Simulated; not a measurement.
## B2O3 (Cmc2_1): V_O (site 2), q = −1

Aim: the structure, spin and electronic states of V_O (site 2) in B2O3 (Cmc2_1) with charge −1. The model is a cell of 80 host atoms with 1 O taken out.

Program: an electronic-structure code. Level of theory: plane-wave PAW DFT, PBEsol and LDA; relaxation and single points of a defect supercell at fixed charge in a uniform background. Results are calculated unless marked as measured.

This is a report of a sequence of runs, with most program output left out.

## (1) Starting point

The cell holds 79 atoms: 32 B and 47 O. Cell: a = 9.090 Å, b = 9.090 Å, c = 8.269 Å, α = 90.0°, β = 90.0°, γ = 61.2°. It derives from B2O3 (space group Cmc2_1). Nearest the centre at fractional (0.540, 0.670, 0.459): B61 at 1.50 Å, B72 at 1.51 Å, B32 at 1.51 Å, O75 at 2.37 Å, O69 at 2.39 Å, O79 at 2.39 Å, O49 at 2.40 Å, O29 at 2.40 Å. The cell carries charge −1.

As a file:

Known beforehand: the electronic dielectric constant, (3.12, 2.97, 3.02), and the static one, (6.32, 6.24, 6.26), computed on the host (DFPT, PBEsol).

The cell's shortest repeat is 8.3 Å.

The run is spin-polarised, with the moment locked to 1 μB.

## (2) Relaxing the atoms, PBEsol

Each atom starts 0.05 Å or so off its site in a random direction. Forces are taken at one point at (¼, ¼, ¼). The cell holds 1 electron more than the neutral one, with a uniform background that keeps it neutral on the whole. The electron count is odd, so at least one spin is unpaired; this run locks the moment at 1 μB.

Contents of qm1_M1.relax/input.yaml:

```yaml
crystal:
  lattice:
    - [3.91306826, -2.31212515, 0.0]
    - [3.91306826, 2.31212515, 0.0]
    - [0.0, 0.0, 4.13440522]
  atoms:
    - { symbol: B, position: [0.0063255, 0.32394845, 0.567691] }
    - { symbol: B, position: [0.9936745, 0.67605155, 0.067691] }
    - { symbol: B, position: [0.32394845, 0.0063255, 0.067691] }
    - { symbol: B, position: [0.67605155, 0.9936745, 0.567691] }
    - { symbol: O, position: [0.75518604, 0.24481396, 0.50001086] }
    - { symbol: O, position: [0.24481396, 0.75518604, 1.086e-05] }
    - { symbol: O, position: [0.92088681, 0.66030242, 0.41860456] }
    - { symbol: O, position: [0.07911319, 0.33969758, 0.91860456] }
    - { symbol: O, position: [0.66030242, 0.92088681, 0.91860456] }
    - { symbol: O, position: [0.33969758, 0.07911319, 0.41860456] }
  supercell: [2, 2, 2]
  defects: [{ vacancy: 67 }]
total_charge: -1
basis:
  ecutwfc: 420
  xc_grid: 2
hamiltonian:
  xc: pbesol
kpoints:
  mp_grid: { grid: [1, 1, 1], shift: [0.25, 0.25, 0.25] }
magnetization:
  spin_polarized: true
  initial_magnetization: 1
  spin_locking: { lock_magnetization: hard }
scf:
  occupations: { method: fixed }
  max_iter: 80
output:
  forces: true
  charged_corrections: { epsilon: [3.12, 2.97, 3.02], static_epsilon: [6.32, 6.24, 6.26] }
relax:
  f_tol: 0.01
  max_steps: 80
  random_displacement: { amplitude: 0.05, seed: 7653 }
checkpoint:
  write: "../qm1_M1.relax.run"
  compress: false
  write_wavefunctions: true
  write_every: 100000
```

Run with:

```sh
$ dft run input.yaml --threads 2 --pin off --max-ram 3768MiB --backend cpu --events-out ev --progress --plain --runs-dir out
```

It took 4.8 min on 2 threads of Arm Neoverse V2, shared host; peak memory 2 GiB; 9.5 min of CPU time.

Step by step:

| step | energy less that of the first step (eV) | largest force component (eV/Å) |
| --- | --- | --- |
| 1 | 0.0000 | 3.7997 |
| 2 | -2.7284 | 1.8156 |
| 3 | -3.9084 | 1.1769 |
| 4 | -4.1831 | 0.8641 |
| 5 | -4.2832 | 0.5209 |
| 6 | -4.1877 | 0.6139 |
| 7 | -4.3202 | 0.1800 |
| 8 | -4.3204 | 0.2680 |
| 9 | -4.3299 | 0.1529 |
| 10 | -4.3320 | 0.0162 |
| 11 | -4.3320 | 0.0162 |
| 12 | -4.3320 | 0.0142 |
| 13 | -4.3319 | 0.0397 |
| 14 | -4.3321 | 0.0087 |

Relaxation steps 6, 13 were tried and not accepted.

The atoms that moved most (Å, from the sites as typed, ahead of the random displacement, the mean shift of all atoms taken out):

| atom | dx | dy | dz | length |
| --- | --- | --- | --- | --- |
| B72 | 0.073 | 0.432 | -0.421 | 0.608 |
| O56 | 0.073 | 0.253 | 0.000 | 0.263 |
| B61 | -0.023 | -0.175 | 0.058 | 0.186 |
| B32 | -0.038 | -0.138 | 0.086 | 0.168 |
| O79 | -0.010 | 0.013 | 0.136 | 0.137 |
| O29 | -0.081 | -0.101 | 0.028 | 0.133 |
| O49 | 0.005 | 0.101 | -0.074 | 0.125 |
| B24 | -0.030 | -0.096 | 0.053 | 0.113 |

The largest force component ends at 0.0087 eV/Å, within the tolerance of 0.01 eV/Å. The energy fell by 4.33 eV, counted from the randomly displaced start.

Neighbours of the ideal centre at the end:

| atom | distance (Å) |
| --- | --- |
| B72 | 0.971 |
| B61 | 1.438 |
| B32 | 1.443 |
| O56 | 2.187 |
| O29 | 2.275 |
| O49 | 2.307 |
| O27 | 2.346 |
| O75 | 2.359 |
| O25 | 2.405 |

Among the bonds that opened: O79–B72 1.50 to 2.05 Å.

Among the atoms that came to bonding distance: B61–B72 1.81 Å (from 2.54).

## (3) Single point

This run also reports how far each state near the gap is spread, and the spin density at the nuclei.

Contents of qm1_M1.point/input.yaml:

```yaml
crystal:
  checkpoint: "../qm1_M1.relax.run"
  host: checkpoint
total_charge: -1
basis:
  ecutwfc: 420
  xc_grid: 2
hamiltonian:
  xc: pbesol
kpoints:
  mp_grid: { grid: [1, 1, 1], shift: [0.25, 0.25, 0.25] }
magnetization:
  spin_polarized: true
  initial_magnetization: 1
  spin_locking: { lock_magnetization: hard }
scf:
  occupations: { method: fixed }
  max_iter: 80
output:
  forces: true
  eigenvalues: true
  charged_corrections:
    epsilon: [3.12, 2.97, 3.02]
    static_epsilon: [6.32, 6.24, 6.26]
    defect_position: [0.539439, 0.669738, 0.459207]
  eigenstates: { localisation: true }
  populations: true
  efg: {}
  band_densities: [{ bands: [v1, v1] }, { bands: [c1, c1] }]
  write_density: true
  write_potential: true
  volumetric_format: npy
checkpoint:
  read: "../qm1_M1.relax.run"
  write: "../qm1_M1.point.run"
  compress: false
  write_wavefunctions: false
  write_every: 100000
```

The job ended after 36 s (2 threads; peak memory 1.7 GiB; 72 s of CPU time).

From eigenstates.tsv, first k-point; energies on the run's zero. The participation number counts the atoms that a state is spread over, of 79; bands count from 0.

| spin | band | energy (eV) | occupation | participation | largest share on | share |
| --- | --- | --- | --- | --- | --- | --- |
| down | 183 | 5.459 | 1.00 | 32.9 | O35 | 0.07 |
| down | 184 | 5.490 | 1.00 | 24.5 | O35 | 0.12 |
| down | 185 | 5.530 | 1.00 | 32.2 | O35 | 0.07 |
| down | 186 | 5.611 | 1.00 | 13.3 | O56 | 0.20 |
| down | 187 | 5.854 | 1.00 | 7.4 | O79 | 0.30 |
| down | 188 | 6.365 | 1.00 | 10.3 | O56 | 0.18 |
| down | 189 | 10.324 | 0.00 | 6.5 | B72 | 0.26 |
| down | 190 | 13.719 | 0.00 | 12.5 | B72 | 0.24 |
| down | 191 | 14.048 | 0.00 | 16.9 | B61 | 0.13 |
| down | 192 | 14.401 | 0.00 | 60.1 | B72 | 0.04 |
| down | 193 | 14.478 | 0.00 | 61.4 | O8 | 0.03 |
| up | 184 | 5.464 | 1.00 | 25.6 | O35 | 0.11 |
| up | 185 | 5.514 | 1.00 | 30.7 | O35 | 0.09 |
| up | 186 | 5.585 | 1.00 | 14.1 | O56 | 0.17 |
| up | 187 | 5.800 | 1.00 | 8.8 | O79 | 0.28 |
| up | 188 | 6.091 | 1.00 | 10.8 | O56 | 0.22 |
| up | 189 | 9.357 | 1.00 | 6.9 | B72 | 0.24 |
| up | 190 | 13.530 | 0.00 | 10.9 | B72 | 0.26 |
| up | 191 | 13.754 | 0.00 | 11.0 | B72 | 0.20 |
| up | 192 | 14.243 | 0.00 | 31.0 | B72 | 0.10 |
| up | 193 | 14.454 | 0.00 | 65.4 | O8 | 0.03 |
| up | 194 | 14.524 | 0.00 | 55.9 | B64 | 0.05 |

Under PBEsol at one point at (¼, ¼, ¼), the highest filled state is spin up, spread over 7 of 79 atoms, and the lowest empty one, 0.97 eV above it, is spin down, spread over 6 of 79 atoms.

Löwdin populations of the atoms near the centre, and their excess over far atoms of the same element, which can also hold differences between inequivalent host sites (the log counts sites from 0):

| atom | distance from the centre (Å) | electrons | excess |
| --- | --- | --- | --- |
| B72 | 0.97 | 2.750 | 0.334 |
| B61 | 1.44 | 2.626 | 0.210 |
| B32 | 1.44 | 2.589 | 0.173 |
| O56 | 2.19 | 6.370 | 0.029 |
| O29 | 2.27 | 6.309 | -0.031 |
| O49 | 2.31 | 6.312 | -0.029 |
| O27 | 2.35 | 6.309 | -0.031 |
| O75 | 2.36 | 6.392 | 0.051 |

The largest moments in the atoms' spheres: B32 0.08, B72 0.08, B61 0.06, O79 0.05, O56 0.02, O69 0.02 μB.

Contact couplings A = (2/3) μ0 ge μB gN μN ρs / (2S h), for each element's most abundant magnetic isotope:

| atom | isotope | distance from the centre (Å) | contact spin density (e/Å³) | A (MHz) |
| --- | --- | --- | --- | --- |
| B32 | 11B | 1.44 | 1.18 | 250.5 |
| B61 | 11B | 1.44 | 0.910 | 193.3 |
| O79 | 17O | 2.51 | 0.676 | -60.7 |
| O69 | 17O | 2.49 | 0.531 | -47.7 |
| O75 | 17O | 2.36 | 0.317 | -28.5 |
| B72 | 11B | 0.97 | -0.109 | -23.2 |
| O37 | 17O | 2.49 | 0.252 | -22.7 |
| B63 | 11B | 3.81 | 0.0509 | 10.8 |
| B53 | 11B | 3.74 | 0.0505 | 10.7 |
| O56 | 17O | 2.19 | 0.112 | -10.1 |

Spin density in the ab plane at fractional z = 0.459, through the centre, with atoms of O and B within 0.45 Å of it.

Ten even steps from '_' (-1.06 × 1e-2 e/Å³) to '@' (9.50 × 1e-2 e/Å³), each cell a mean:
```
..........____......______............________....
................::..__....__............______....
....................__......__......__....__......
........................::....::--::..............
................__....--++++::....::..............
................__....::++##++::..................
................______..::====--....__............
..................________....::......__..........
..................______________..................
..................______....----......____........
....................____....**@@**::..____........
......................______::****--..____........
......................................____........
..........................::##**......__..____....
................__..........==##--..__......____..
..............................::............______
..............................................____
................................______............
__................................____............
__..........................____..................
..................................................
..................................................
..................................................
......................................__..__......
```
Columns run along a (9.1 Å), rows up along b (9.1 Å). Atoms in or near the plane, at fractional coordinates: O at (0.04, 0.17), O at (0.32, 0.46), O at (0.11, 0.38), O at (0.04, 0.67), O at (0.34, 0.94), O at (0.12, 0.88), O at (0.54, 0.17), O at (0.82, 0.47), O at (0.60, 0.41), O at (0.83, 0.96), B at (0.62, 0.55), O at (0.62, 0.88).

Valence density in the ab plane at fractional z = 0.459, through the centre, with atoms of O and B within 0.45 Å of it. It is the smooth field of the valence electrons, not physical close to the nuclei.

Ten even steps from '_' (0.0 e/Å³) to '@' (6.8 e/Å³), each cell a mean:
```
____....____::**@@++..______....____..==@@@@--____
__..----..__..==@@%%::____..::--::____..++%%==..__
__::++**--____..--==::____..--**++..____..::::..__
__..::++--..______....______..==++::______________
______....____________________......______________
::..____________________________________________..
**==..__________________________________________--
@@@@==__________________________________________--
==##++..________________________________________..
..::::..____________________....__________________
____________....____________________..::..________
__________..::++==..________....____::++##==______
__......____::%%@@++..____..--::..__..++@@%%::____
__::==--..__..==%%**::____::++++::____..++**--..__
__::****::____..::--..____..--**--..____........__
__..--==--__________________..::::________________
______....________________________________________
::..____________________..::____________________..
++==..________________..==**--..________________::
%%@@++..________________==@@%%--________________::
==##++..________________..++##==..________________
__::::..__________________..::::..________________
______________________________________....________
____________..----..________________..--**--______
```
Columns run along a (9.1 Å), rows up along b (9.1 Å). Atoms in or near the plane, at fractional coordinates: O at (0.04, 0.17), O at (0.32, 0.46), O at (0.11, 0.38), O at (0.04, 0.67), O at (0.34, 0.94), O at (0.12, 0.88), O at (0.54, 0.17), O at (0.82, 0.47), O at (0.60, 0.41), O at (0.83, 0.96), B at (0.62, 0.55), O at (0.62, 0.88).

(Part 1 of 2 ends here.)

[Logs are printed without paths, hosts, clocks, repeated set-up lines and the standing remarks that a program may print on its own settings, such as how far it seeks lower states.]

[Hosts, paths, dates, database ids (printed as entryN), source tags and the programs' standing remarks are cut or masked in the printed files.]

[A defect's name tells the site on which it was built; relaxed atoms can leave that site.]

[For some hosts the program warned that the k-mesh of the response run may be too coarse for force constants and the static dielectric constant; such warnings are not shown here.]
